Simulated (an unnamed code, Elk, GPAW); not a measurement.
BAs (F-43m):

```
CELL_PARAMETERS angstrom
0.00000 2.38850 2.38850
2.38850 0.00000 2.38850
2.38850 2.38850 0.00000
ATOMIC_POSITIONS crystal
As 0.75000 0.75000 0.75000
B 0.00000 0.00000 0.00000
```

Problem. How large are the leading components of χ(2) far below the gap, by density functional theory with LDA and PBE, without spin-orbit coupling?

Solution. By program:

| component | Elk, PBE, without local fields, mesh 12×12×12 (pm/V) | GPAW, LDA, without local fields, mesh 10×10×10 (pm/V) | unnamed code, PBE, with local fields (pm/V) |
| --- | --- | --- | --- |
| xyz | 37.6 | 43.5 | 34.5 |

Sizes are given without sign. The space group F-43m has no centre of inversion. The columns differ in physics, since local fields as a rule lower χ(2), and sums over mesh points converge slowly, so differences of tens of per cent are common.

Measured cost of this study's runs, whether or not they are used above (BAs, 2 atoms), on shared hosts:

| program | run | level | k-mesh | cutoff | hardware | wall time |
| --- | --- | --- | --- | --- | --- | --- |
| unnamed code | SCF and bands | PBE | 8×8×8 | 420 eV | 4 threads of Intel Xeon Platinum 8488C (Sapphire Rapids) | 6.6 s |
| unnamed code | dielectric response | PBE | 8×8×8 | 420 eV | 4 threads of Intel Xeon Platinum 8488C (Sapphire Rapids) | 40 s |

Each time is that of one step. Some steps read the files of earlier runs, which need not all be listed here.

[Logs are printed without paths, hosts, clocks, repeated set-up lines and the standing remarks that a program may print on its own settings, such as how far it seeks lower states.]
